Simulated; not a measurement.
## HgS (Cinnabar): the dielectric response by several routes

How strongly does HgS (Cinnabar) screen? Routes: perturbation theory, a sum over states and the RPA step of G0W0.

Method: linear response on PBE, plane waves, PAW.

This is a report of a sequence of runs, with most program output left out.

## 1. The starting structure

Symmetry: P3_221, No. 154, trigonal system. Conventional cell: a = 4.145 Å, b = 4.145 Å, c = 9.496 Å, α = 90.00°, β = 90.00°, γ = 120.00°. Nearest to Hg lie 2 S at 2.37 Å. S has 2 Hg at 2.37 Å nearest. Farther neighbours and most contacts between anions are not listed.

The cell and positions come from the Crystallography Open Database and are kept as given unless a step says otherwise. Spin-orbit coupling is left out unless a step names it. The default PAW set here is soft_2. Its files were made with PBE.

## 2. Response to a homogeneous field

The response to a uniform field gives ε∞, a yardstick for the screening that GW builds on its mesh.

This step: dielectric response by perturbation theory, PBE, plane waves, PAW.

The input, input.yaml:

```yaml
crystal:
  lattice:
    - [4.145, 0.0, 0.0]
    - [-2.0725, 3.5896752987, 0.0]
    - [0.0, 0.0, 9.496]
  atoms:
    - { symbol: Hg, position: [0.7198, 0.0, 0.6666666667] }
    - { symbol: Hg, position: [0.0, 0.7198, 0.3333333333] }
    - { symbol: Hg, position: [0.2802, 0.2802, 0.0] }
    - { symbol: S, position: [0.4889, 0.0, 0.1666666667] }
    - { symbol: S, position: [0.0, 0.4889, 0.8333333333] }
    - { symbol: S, position: [0.5111, 0.5111, 0.5] }
kpoints:
  mp_grid: { grid: [6, 6, 2] }
hamiltonian:
  xc: pbe
scf:
  occupations: { method: fixed }
dielectric: {}
```

Command:

```bash
$ dft run input.yaml --threads 3 --pin off --max-ram 92160MiB --backend cuda --events-out ev --progress --plain --runs-dir out --devices 1 --max-vram 13GiB  # rebuilt from the run's record
```

Run time: 40 s. Hardware: 1 × NVIDIA H100 80GB HBM3 (shared by 6 runs) with 3 threads of AMD EPYC 7R13 (Zen 3), shared host; peak memory 2.7 GiB.

This step gave:

- stated error of ε∞: 0.029

One over ε∞ averages 0.12, well under the quarter of exact exchange in PBE0, which by this rule of thumb may open the gap too far.

High-frequency dielectric tensor:

```
7.74 0.00 0.00
0.00 7.74 0.00
0.00 0.00 9.69
```

Born effective charge (e), principal values of the symmetric part by kind of site:

```tsv
atom	atoms with these values	low	middle	high	mean
Hg1	3	1.45	2.11	2.49	2.02
S4	3	-2.40	-2.07	-1.58	-2.02
```

In full for S4:

```
-1.58  0.00  0.00
 0.00 -2.20 -0.17
 0.00 -0.15 -2.27
```

## 3. Independent-particle spectrum

The independent-particle spectrum shows where the oscillator strength lies, before excitons and local fields.

This step: independent-particle optics on PBE, plane waves, PAW.

Changes to input.yaml since step 2:

```diff
@@ -13,3 +13,3 @@
 kpoints:
-  mp_grid: { grid: [6, 6, 2] }
+  mp_grid: { grid: [6, 6, 4] }
 hamiltonian:
@@ -18,2 +18,4 @@
   occupations: { method: fixed }
-dielectric: {}
+  n_extra_bands: 96
+output:
+  optics: { e_range: [0, 25], de: 0.1, sigma: 0.2 }
```

The job ended after 45 s (1 × NVIDIA H100 80GB HBM3 (shared by 6 runs) with 3 threads; peak memory 1.9 GiB).

This step gave:

| Item | Value |
| --- | --- |
| ε∞ without local fields (xx, yy, zz) | 8.681, 8.681, 10.27 |
| electrons in the f-sum (xx, yy, zz) | 56.52, 56.52, 56.56 |
| bands in the explicit sum (the static value is completed to all bands) | 135 |

The sum gives ε∞ = 8.68 and 10.27 without local fields.

Independent particles, no local fields, Gaussian width 0.2 eV. The ε₂ by photon energy; read off at these points:

```tsv
photon energy (eV)	xx=yy	zz
1.0	4.3e-5	2.2e-5
2.0	0.454	0.917
3.0	8.51	16.5
3.5	11.8	17.7
4.0	15.7	15.5
5.0	6.82	10.0
6.0	8.56	5.39
7.0	4.22	3.64
8.0	3.16	3.36
9.0	2.90	3.22
10.0	2.78	2.43
11.0	2.08	1.92
12.0	1.90	1.67
13.0	1.67	1.35
14.0	1.05	0.764
15.0	1.15	0.861
16.0	0.953	1.06
17.0	0.895	0.938
18.0	0.771	0.791
19.0	0.802	0.791
20.0	0.733	0.650
21.0	0.691	0.548
22.0	0.616	0.578
23.0	0.509	0.495
24.0	0.539	0.456
25.0	0.532	0.509
```

Independent particles, no local fields, Gaussian width 0.2 eV. Loss function against photon energy; read off at these points:

```tsv
photon energy (eV)	xx=yy	zz
1.0	0	0
2.0	0.00366	0.00467
3.0	0.0285	0.0297
4.0	0.0551	0.0624
5.0	0.145	0.0922
6.0	0.115	0.117
7.0	0.227	0.274
8.0	0.303	0.265
9.0	0.341	0.311
10.0	0.340	0.349
11.0	0.477	0.504
12.0	0.515	0.548
13.0	0.594	0.675
14.0	0.951	1.30
14.2	0.916	1.33
15.0	0.857	1.06
16.0	0.967	0.849
17.0	1.03	1.02
17.5	1.15	1.12
18.0	0.932	0.982
19.0	0.957	1.07
20.0	0.977	1.16
20.3	1.02	1.16
20.5	0.998	1.18
21.0	0.921	1.04
22.0	1.00	0.940
23.0	0.817	0.902
24.0	0.755	0.718
25.0	0.667	0.701
```

Independent particles, no local fields, Gaussian width 0.2 eV. ε₁ against photon energy:

```tsv
photon energy (eV)	xx=yy	zz
0	8.63	10.2
1	9.11	10.9
2	11.1	14.0
3	15.0	16.9
4	6.19	2.78
5	0.674	-2.88
6	-1.19	-4.14
7	-0.878	0.0561
8	-0.685	-1.18
9	-0.286	-0.0364
10	-0.671	-1.02
11	-0.186	-0.353
12	-0.290	-0.505
13	-0.127	-0.423
14	0.0463	-0.0669
15	0.139	0.267
16	0.279	0.353
17	0.259	0.211
18	0.482	0.424
19	0.442	0.333
20	0.461	0.371
21	0.522	0.478
22	0.485	0.530
23	0.603	0.551
24	0.651	0.654
25	0.717	0.683
```

## 4. RPA screening from the G0W0 run

Now the one-shot GW correction: screening in the RPA, then the self-energy of the levels asked for.

This step: G0W0 on PBE, plane waves, PAW.

input.yaml, the sections that differ from step 3:

```yaml
kpoints:
  mp_grid: { grid: [6, 6, 2] }
scf:
  occupations: { method: fixed }
gw:
  n_empty_bands: 907
  ecut_chi: 200.0
  qp_bands: [v2, c2]
  qp_kpoints: band_edges
  screening: { model: contour_deformation }
# crystal, hamiltonian: as in step 3
# output: removed
```

Wall time 2.7 min (1 × NVIDIA H100 80GB HBM3 (shared by 6 runs) with 3 threads); peak memory 3.5 GiB.

Numbers from this step:

- bands summed: 946
- RPA ε∞ on this mesh (eigenvalues): 7.292, 7.292, 9.527
- plane waves in the screening matrix: 897
- G0W0 gap on the mesh: 2.235 eV
- k of the valence top: 0, 0, 0
- k of the conduction bottom: 0, 0, 0
- starting gap on the mesh: 1.448 eV
- least direct G0W0 gap on the computed points: 2.235 eV

The gap on the mesh goes from 1.45 eV to 2.24 eV, a correction of +0.79 eV. Between the two edge states, bare exchange in place of the xc potential would open the gap by 5.83 eV, and correlation takes back 5.04 eV.

Mean over the mesh in bins of 0.25 1/Å. Table of static inverse dielectric function, diagonal by length of q+G:

```tsv
length of q+G (Å⁻¹)	static inverse dielectric function, diagonal
0.30	0.156
0.53	0.206
0.78	0.270
1.03	0.343
1.27	0.411
1.51	0.476
1.76	0.545
2.00	0.608
2.25	0.665
2.50	0.715
2.75	0.758
3.02	0.795
3.26	0.825
3.50	0.850
3.75	0.873
4.00	0.893
4.25	0.909
4.50	0.924
4.75	0.936
5.00	0.946
5.25	0.954
5.50	0.961
5.75	0.967
6.00	0.972
6.25	0.976
6.50	0.980
6.75	0.983
7.00	0.986
7.19	0.988
```

## 5. The values together

Times are wall times on 1 × NVIDIA H100 80GB HBM3 (shared by 6 runs) with 3 threads of AMD EPYC 7R13 (Zen 3), shared host, good to a factor of about two.

```tsv
method	mesh	ε∞, low	middle	high	mean	time
perturbation theory (local fields and xc kernel)	6×6×2 (response on 256 points)	7.74	7.74	9.69	8.39	40 s
sum over states (no local fields)	6×6×4	8.68	8.68	10.27	9.21	45 s
RPA with local fields, on the GW mesh	6×6×2	7.29	7.29	9.53	8.04	2.7 min
```

## 6. What came out

| Property | Result |
| --- | --- |
| perturbation theory (local fields and xc kernel) | 7.74, 7.74, 9.69 |
| sum over states (no local fields) | 8.68, 8.68, 10.27 |
| RPA with local fields, on the GW mesh | 7.29, 7.29, 9.53 |

**Reading.** Mean Born effective charge: Hg1 2.02, S4 -2.02 e. The most distinct maxima of the ε₂ (xx=yy) lie at 4.0 and 5.9 eV, the highest at 4 eV. The loss function (xx=yy) has its highest peak at 17.5 eV. The sum without local fields gives 9.21 in the mean against 8.39 by perturbation theory; local fields lower ε∞ and the xc kernel gives part of it back, though the sum also carries the error of its own mesh. The RPA values on the 6×6×2 mesh average 0.96 times those of perturbation theory (means 8.04 and 8.39, which can hide unlike anisotropies). Without the xc kernel RPA should lie a little lower, as the mean does. Ions are clamped, so the lattice part of the static constant is not in these numbers.

[Paths, hosts, dates, memory and timing lines, banners, echoed tables and standing remarks are left out of the program output.]

[Logs are printed without paths, hosts, clocks, repeated set-up lines and the standing remarks that a program may print on its own settings, such as how far it seeks lower states.]

[Runs of the session that timed out or met a known fault of the program may be left out.]

[Cells called generated may have been cut or substituted from an entry of the Crystallography Open Database or the Materials Project.]

[Hosts, paths, dates, database ids (printed as entryN), source tags and the programs' standing remarks are cut or masked in the printed files.]
